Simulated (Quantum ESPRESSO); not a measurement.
# Ba2CoWO6: which magnetic order is lowest, part 2 of 3

Does Ba2CoWO6 prefer parallel or opposed moments?

Quantum ESPRESSO 7.5; PBE with U = 3.5 eV on Co d (ortho-atomic projectors); plane waves with GBRV 1.5 PBE potentials, no spin-orbit coupling.

So far, absolute magnetization (μB): step 2 (start 1: ferro +) 3.18.

## (3) Run 2, typed as antiferro q=(0,1/2,1/2) +−

The cell is doubled to 20 atoms to hold this order. The wavevector q is in fractions of the reciprocal vectors of the crystal's primitive cell, as the cells of these inputs are built from it; moments change sign between cells as cos(2π q·R).

The input, pw.in:

```
&CONTROL
  calculation = 'scf'
  prefix = 'pwscf'
  outdir = './tmp'
  pseudo_dir = './pseudo'
  disk_io = 'nowf'
  tprnfor = .true.
  tstress = .true.
/
&SYSTEM
  ibrav = 0
  celldm(1) = 8
  nat = 20
  ntyp = 5
  ecutwfc = 40
  ecutrho = 280
  nbnd = 110
  occupations = 'smearing'
  smearing = 'fd'
  degauss = 0.00367493
  nspin = 2
  starting_magnetization(1) = 0
  starting_magnetization(2) = 0.1765
  starting_magnetization(3) = -0.1765
  starting_magnetization(4) = 0
  starting_magnetization(5) = 0
/
&ELECTRONS
  conv_thr = 4d-08
  electron_maxstep = 150
  mixing_beta = 0.3
/
ATOMIC_SPECIES
Ba    137.3270 ba_pbe_v1.uspp.F.UPF
Co1    58.9332 co_pbe_v1.2.uspp.F.UPF
Co2    58.9332 co_pbe_v1.2.uspp.F.UPF
W     183.8400 w_pbe_v1.2.uspp.F.UPF
O      15.9990 o_pbe_v1.2.uspp.F.UPF
CELL_PARAMETERS alat
   0.0000000000000    0.9576175325753    0.9576175325753
   1.9152350651506    0.0000000000000    1.9152350651506
   1.9152350651506    0.9576175325753    0.9576175325753
ATOMIC_POSITIONS crystal
Ba      0.2500000000    0.0000000000    0.2500000000
Ba      0.2500000000    0.5000000000    0.2500000000
Ba      0.7500000000    0.0000000000    0.7500000000
Ba      0.7500000000    0.5000000000    0.7500000000
Co1     0.0000000000    0.0000000000    0.0000000000
Co2     0.0000000000    0.5000000000    0.0000000000
W       0.5000000000    0.0000000000    0.5000000000
W       0.5000000000    0.5000000000    0.5000000000
O       0.7375000000    0.0000000000    0.2625000000
O       0.7375000000    0.5000000000    0.2625000000
O       0.2625000000    0.2375000000    0.2625000000
O       0.2625000000    0.7375000000    0.2625000000
O       0.2625000000    0.0000000000    0.7375000000
O       0.2625000000    0.5000000000    0.7375000000
O       0.7375000000    0.7625000000    0.7375000000
O       0.7375000000    0.2625000000    0.7375000000
O       0.2625000000    0.7625000000    0.7375000000
O       0.2625000000    0.2625000000    0.7375000000
O       0.7375000000    0.2375000000    0.2625000000
O       0.7375000000    0.7375000000    0.2625000000
K_POINTS automatic
6 3 6 0 0 0
HUBBARD {ortho-atomic}
U Co1-3d 3.5000
U Co2-3d 3.5000
```

Launch:

```sh
> OMP_NUM_THREADS=1 mpirun -n 4 pw.x -nk 4 -in pw.in > pw.out
```

The log of the run:

```text
[banner, memory and clock lines left out]
Program PWSCF v.7.5 starts

     Message from routine setup:
     using ibrav=0 with symmetry is DISCOURAGED, use correct ibrav instead

     bravais-lattice index     =            0
     lattice parameter (alat)  =       8.0000  a.u.
     unit-cell volume          =    1798.4825 (a.u.)^3
     number of atoms/cell      =           20
     number of atomic types    =            5
     number of electrons       =       174.00
     number of Kohn-Sham states=          110
     kinetic-energy cutoff     =      40.0000  Ry
     charge density cutoff     =     280.0000  Ry
     scf convergence threshold =      4.0E-08
     mixing beta               =       0.3000
     number of iterations used =            8  plain     mixing
     Exchange-correlation= SLA  PW   PBE  PBE
                           (   1   4   3   4   0   0   0)
     Hubbard projectors: ortho-atomic
     Hubbard parameters of DFT+U (Dudarev formulation) in eV:
     U(Co1-3d) =  3.5000
     U(Co2-3d) =  3.5000

     Internal variables: lda_plus_u =T, lda_plus_u_kind = 0

     Internal variables: orbital_resolved =F, hub_pot_fix =F, apply_U = F

     celldm(1)=   8.000000  celldm(2)=   0.000000  celldm(3)=   0.000000
     celldm(4)=   0.000000  celldm(5)=   0.000000  celldm(6)=   0.000000

     crystal axes: (cart. coord. in units of alat)
               a(1) = (   0.000000   0.957618   0.957618 )
               a(2) = (   1.915235   0.000000   1.915235 )
               a(3) = (   1.915235   0.957618   0.957618 )

     reciprocal axes: (cart. coord. in units 2 pi/alat)
               b(1) = ( -0.522129  0.522129  0.522129 )
               b(2) = ( -0.000000 -0.522129  0.522129 )
               b(3) = (  0.522129  0.522129 -0.522129 )

     PseudoPot. # 1 for Ba read from file:
     ba_pbe_v1.uspp.F.UPF
     Pseudo is Ultrasoft + core correction, Zval = 10.0

     PseudoPot. # 2 for Co read from file:
     co_pbe_v1.2.uspp.F.UPF
     Pseudo is Ultrasoft + core correction, Zval = 17.0

     PseudoPot. # 3 for Co read from file:
     co_pbe_v1.2.uspp.F.UPF
     Pseudo is Ultrasoft + core correction, Zval = 17.0

     PseudoPot. # 4 for W  read from file:
     w_pbe_v1.2.uspp.F.UPF
     Pseudo is Ultrasoft + core correction, Zval = 14.0

     PseudoPot. # 5 for O  read from file:
     o_pbe_v1.2.uspp.F.UPF
     Pseudo is Ultrasoft + core correction, Zval =  6.0

     atomic species   valence    mass     pseudopotential
     Ba               10.00   137.32700     Ba( 1.00)
     Co1              17.00    58.93320     Co( 1.00)
     Co2              17.00    58.93320     Co( 1.00)
     W                14.00   183.84000     W ( 1.00)
     O                 6.00    15.99900     O ( 1.00)

     Starting magnetic structure
     atomic species   magnetization
     Ba              0.000
     Co1             0.176
     Co2            -0.176
     W               0.000
     O               0.000

     16 Sym. Ops., with inversion, found

   Cartesian axes

     site n.     atom                  positions (alat units)
         1        Ba     tau(   1) = (   0.4788088   0.4788088   0.4788088  )
         2        Ba     tau(   2) = (   1.4364263   0.4788088   1.4364263  )
         3        Ba     tau(   3) = (   1.4364263   1.4364263   1.4364263  )
         4        Ba     tau(   4) = (   2.3940438   1.4364263   2.3940438  )
         5        Co1    tau(   5) = (   0.0000000   0.0000000   0.0000000  )
         6        Co2    tau(   6) = (   0.9576175   0.0000000   0.9576175  )
         7        W      tau(   7) = (   0.9576175   0.9576175   0.9576175  )
         8        W      tau(   8) = (   1.9152351   0.9576175   1.9152351  )
         9        O      tau(   9) = (   0.5027492   0.9576175   0.9576175  )
        10        O      tau(  10) = (   1.4603667   0.9576175   1.9152351  )
        11        O      tau(  11) = (   0.9576175   0.5027492   0.9576175  )
        12        O      tau(  12) = (   1.9152351   0.5027492   1.9152351  )
        13        O      tau(  13) = (   1.4124859   0.9576175   0.9576175  )
        14        O      tau(  14) = (   2.3701034   0.9576175   1.9152351  )
        15        O      tau(  15) = (   2.8728526   1.4124859   2.8728526  )
        16        O      tau(  16) = (   1.9152351   1.4124859   1.9152351  )
        17        O      tau(  17) = (   2.8728526   0.9576175   2.4179843  )
        18        O      tau(  18) = (   1.9152351   0.9576175   1.4603667  )
        19        O      tau(  19) = (   0.9576175   0.9576175   1.4124859  )
        20        O      tau(  20) = (   1.9152351   0.9576175   2.3701034  )

     number of k points=    20  Fermi-Dirac smearing, width (Ry)=  0.0037
                       cart. coord. in units 2pi/alat
        k(    1) = (   0.0000000   0.0000000   0.0000000), wk =   0.0092593
        k(    2) = (   0.0870215   0.0870215  -0.0870215), wk =   0.0740741
        k(    3) = (   0.1740430   0.1740430  -0.1740430), wk =   0.0740741
        k(    4) = (  -0.2610646  -0.2610646   0.2610646), wk =   0.0185185
        k(    5) = (  -0.0000000  -0.1740430   0.1740430), wk =   0.0370370
        [... 15 further k-points ...]

[...]
[... lines left out ...]
     ------------------------ ATOM    6 ------------------------
     Tr[ns(  6)] (up, down, total) =   1.98824  4.94627  6.93451
     Atomic magnetic moment for atom   6 =  -2.95804
     [... lines left out ...]
     Number of occupied Hubbard levels =   13.8696

     negative rho (up, down):  2.482E-01 2.482E-01

     total energy              =   -1583.88844292 Ry
     estimated scf accuracy    <       7.01458955 Ry

     total magnetization       =    -0.00 Bohr mag/cell
     absolute magnetization    =     6.37 Bohr mag/cell

     iteration #  2     ecut=    40.00 Ry     beta= 0.30
     Davidson diagonalization with overlap
     ethr =  4.03E-03,  avg # of iterations =  2.8

     negative rho (up, down):  2.452E-01 2.452E-01

     total energy              =   -1585.29515181 Ry
     estimated scf accuracy    <       0.27616484 Ry

     total magnetization       =     0.00 Bohr mag/cell
     absolute magnetization    =     6.14 Bohr mag/cell

     [... further iterations left out ...]

     iteration # 12     ecut=    40.00 Ry     beta= 0.30
     Davidson diagonalization with overlap
     ethr =  1.01E-10,  avg # of iterations =  3.8

     negative rho (up, down):  2.378E-01 2.378E-01

     total energy              =   -1585.42203976 Ry
     estimated scf accuracy    <       0.00000005 Ry

     total magnetization       =     0.00 Bohr mag/cell
     absolute magnetization    =     6.15 Bohr mag/cell

     iteration # 13     ecut=    40.00 Ry     beta= 0.30
     Davidson diagonalization with overlap
     ethr =  2.68E-11,  avg # of iterations =  3.2

     negative rho (up, down):  2.378E-01 2.378E-01

     Magnetic moment per site  (integrated on atomic sphere of radius R)
     atom   1 (R=0.279)  charge=  6.9449  magn=  0.0000
     atom   2 (R=0.279)  charge=  6.9449  magn=  0.0000
     atom   3 (R=0.279)  charge=  6.9449  magn=  0.0000
     atom   4 (R=0.279)  charge=  6.9449  magn=  0.0000
     atom   5 (R=0.207)  charge= 14.5468  magn=  2.6263
     atom   6 (R=0.207)  charge= 14.5468  magn= -2.6263
     atom   7 (R=0.188)  charge=  8.3763  magn= -0.0082
     atom   8 (R=0.188)  charge=  8.3763  magn=  0.0082
     atom   9 (R=0.188)  charge=  5.3399  magn=  0.0325
     atom  10 (R=0.188)  charge=  5.3399  magn= -0.0325
     atom  11 (R=0.188)  charge=  5.3422  magn= -0.0462
     atom  12 (R=0.188)  charge=  5.3422  magn=  0.0462
     atom  13 (R=0.188)  charge=  5.3399  magn=  0.0325
     atom  14 (R=0.188)  charge=  5.3399  magn= -0.0325
     atom  15 (R=0.188)  charge=  5.3422  magn= -0.0462
     atom  16 (R=0.188)  charge=  5.3422  magn=  0.0462
     atom  17 (R=0.188)  charge=  5.3420  magn= -0.0462
     atom  18 (R=0.188)  charge=  5.3420  magn=  0.0462
     atom  19 (R=0.188)  charge=  5.3420  magn= -0.0462
     atom  20 (R=0.188)  charge=  5.3420  magn=  0.0462

     End of self-consistent calculation

     =================== HUBBARD OCCUPATIONS ===================
     ------------------------ ATOM    5 ------------------------
     Tr[ns(  5)] (up, down, total) =   4.96799  2.24694  7.21493
     Atomic magnetic moment for atom   5 =   2.72104
     [... lines left out ...]
     ------------------------ ATOM    6 ------------------------
     Tr[ns(  6)] (up, down, total) =   2.24695  4.96799  7.21494
     Atomic magnetic moment for atom   6 =  -2.72104
     [... lines left out ...]
     Number of occupied Hubbard levels =   14.4299

     [... lines left out ...]
     the Fermi energy is    11.9693 ev

!    total energy              =   -1585.42203990 Ry
     estimated scf accuracy    <          9.0E-09 Ry
     smearing contrib. (-TS)   =      -0.00000000 Ry
     internal energy E=F+TS    =   -1585.42203990 Ry

     The total energy is F=E-TS. E is the sum of the following terms:
     one-electron contribution =    -686.34910010 Ry
     hartree contribution      =     447.08079736 Ry
     xc contribution           =    -347.44610155 Ry
     ewald contribution        =    -998.79532751 Ry
     Hubbard energy            =       0.08769189 Ry

     total magnetization       =    -0.00 Bohr mag/cell
     absolute magnetization    =     6.15 Bohr mag/cell

     convergence has been achieved in  13 iterations

     negative rho (up, down):  2.378E-01 2.378E-01

     Forces acting on atoms (cartesian axes, Ry/au):

     atom    1 type  1   force =    -0.00000045    0.00000000   -0.00000000
     atom    2 type  1   force =     0.00000045    0.00000000   -0.00000000
     atom    3 type  1   force =     0.00000045    0.00000000   -0.00000000
     atom    4 type  1   force =    -0.00000045   -0.00000000    0.00000000
     atom    5 type  2   force =    -0.00000000   -0.00000000    0.00000000
     atom    6 type  3   force =     0.00000000    0.00000000   -0.00000000
     atom    7 type  4   force =     0.00000000    0.00000000   -0.00000000
     atom    8 type  4   force =     0.00000000    0.00000000   -0.00000000
     atom    9 type  5   force =    -0.00685297    0.00000000   -0.00000000
     atom   10 type  5   force =    -0.00685625    0.00000000   -0.00000000
     atom   11 type  5   force =    -0.00000000   -0.02459277    0.00000000
     atom   12 type  5   force =    -0.00000000   -0.02459424    0.00000000
     atom   13 type  5   force =     0.00685297    0.00000000   -0.00000000
     atom   14 type  5   force =     0.00685625    0.00000000   -0.00000000
     atom   15 type  5   force =     0.00000000    0.02459277   -0.00000000
     atom   16 type  5   force =    -0.00000000    0.02459424    0.00000000
     atom   17 type  5   force =    -0.00000000   -0.00000000   -0.02459277
     atom   18 type  5   force =    -0.00000000    0.00000000   -0.02459424
     atom   19 type  5   force =     0.00000000    0.00000000    0.02459277
     atom   20 type  5   force =     0.00000000    0.00000000    0.02459424

     Total force =     0.070899     Total SCF correction =     0.000102

     Computing stress (Cartesian axis) and pressure

     negative rho (up, down):  2.378E-01 2.378E-01
          total   stress  (Ry/bohr**3)                   (kbar)     P=       57.25
   0.00047415  -0.00000000   0.00000000           69.75       -0.00        0.00
  -0.00000000   0.00034671   0.00000000           -0.00       51.00        0.00
   0.00000000   0.00000000   0.00034671            0.00        0.00       51.00
```

The job ended after 12 min (4 MPI ranks of Arm Neoverse V2, shared host; peak memory 2.4 GiB).

Spin moment in the atom's sphere by atom:

| atom | spin moment in the atom's sphere (μB) |
| --- | --- |
| Ba1 | 0.00 |
| Ba2 | 0.00 |
| Ba3 | 0.00 |
| Ba4 | 0.00 |
| Co5 | 2.63 |
| Co6 | -2.63 |
| W7 | -0.01 |
| W8 | 0.01 |
| O9 | 0.03 |
| O10 | -0.03 |
| O11 | -0.05 |
| O12 | 0.05 |
| O13 | 0.03 |
| O14 | -0.03 |
| O15 | -0.05 |
| O16 | 0.05 |
| O17 | -0.05 |
| O18 | 0.05 |
| O19 | -0.05 |
| O20 | 0.05 |

This step gave:

```
smearing term TS       : 1.25e-8 eV
pressure               : 5.725 GPa
magnetization          : 0 μB
absolute magnetization : 6.153 μB
final state            : antiferromagnetic
```

Spin density in the ac plane of the conventional cell at fractional y = 0.000, with atoms of Co and W and O within 0.2 Å of it.

Ten even steps from '0' (-7.20 × 1e0 e/Å³) to '9' (7.14 × 1e0 e/Å³), each cell a mean:
```
85555555555555555555556
55555555555555555555555
55555555555555555555555
55555555555555555555555
55555555555445555555555
55555555554445555555555
55555555555455555555555
55555555555555555555555
55555555554445555555555
55555555544344455555555
55554445543024454445555
55555445544134454455555
55555555554444555555555
55555555555445555555555
55555555555555555555555
55555555555445555555555
55555555555445555555555
55555555555455555555555
55555555555555555555555
55555555555555555555555
65555555555555555555555
96555555555555555555557
```
Columns run along a (8.1 Å), rows up along c (8.1 Å), edges of the conventional cell, whose origin can differ from the input's. Atoms in or near the plane, at fractional coordinates: Co at (0.00, 0.00), Co at (0.50, 0.50), W at (0.50, 0.00), W at (0.00, 0.50), O at (0.26, 0.00), O at (0.76, 0.50), O at (0.74, 0.00), O at (0.24, 0.50), O at (0.50, 0.76), O at (0.00, 0.26), O at (0.50, 0.24), O at (0.00, 0.74).

Valence density in the ac plane of the conventional cell at fractional y = 0.000, with atoms of Co and W and O within 0.2 Å of it. It is the smooth field of the valence electrons, not physical close to the nuclei.

Ten steps, logarithmic in the rise over the least value, from '0' (-1 e/Å³) to '9' (39 e/Å³), each cell a mean:
```
96334565345555345643348
54223343334553334432234
32222222223333222222223
33222222234443222222233
54322222235664222222235
65322222235664222222246
54322222233443222222235
43222222223332222222233
43323332223332223332234
55334543235764234543345
06445664337995335664355
55435654336984335654355
54333433224543223443335
33222222222332222222233
44322222223333222222234
65322222234553222222246
65322222235664222222246
43222222234553222222234
33222222223433222222223
33222333233443223332223
75323454335554334543246
97334665346055346653359
```
Columns run along a (8.1 Å), rows up along c (8.1 Å), edges of the conventional cell, whose origin can differ from the input's. Atoms in or near the plane, at fractional coordinates: Co at (0.00, 0.00), Co at (0.50, 0.50), W at (0.50, 0.00), W at (0.00, 0.50), O at (0.26, 0.00), O at (0.76, 0.50), O at (0.74, 0.00), O at (0.24, 0.50), O at (0.50, 0.76), O at (0.00, 0.26), O at (0.50, 0.24), O at (0.00, 0.74).

(Continued in part 3 of 3.)

[Logs and program files are shortened in this print: banners, set-up blocks, solver, clock and traceback lines can be left out without a mark of their own.]

[Logs are printed without paths, hosts, clocks, repeated set-up lines and the standing remarks that a program may print on its own settings, such as how far it seeks lower states.]

[Hosts, paths, dates, database ids (printed as entryN), source tags and the programs' standing remarks are cut or masked in the printed files.]

[Where a cell is said to come from a database of computed structures, the database is the Materials Project.]
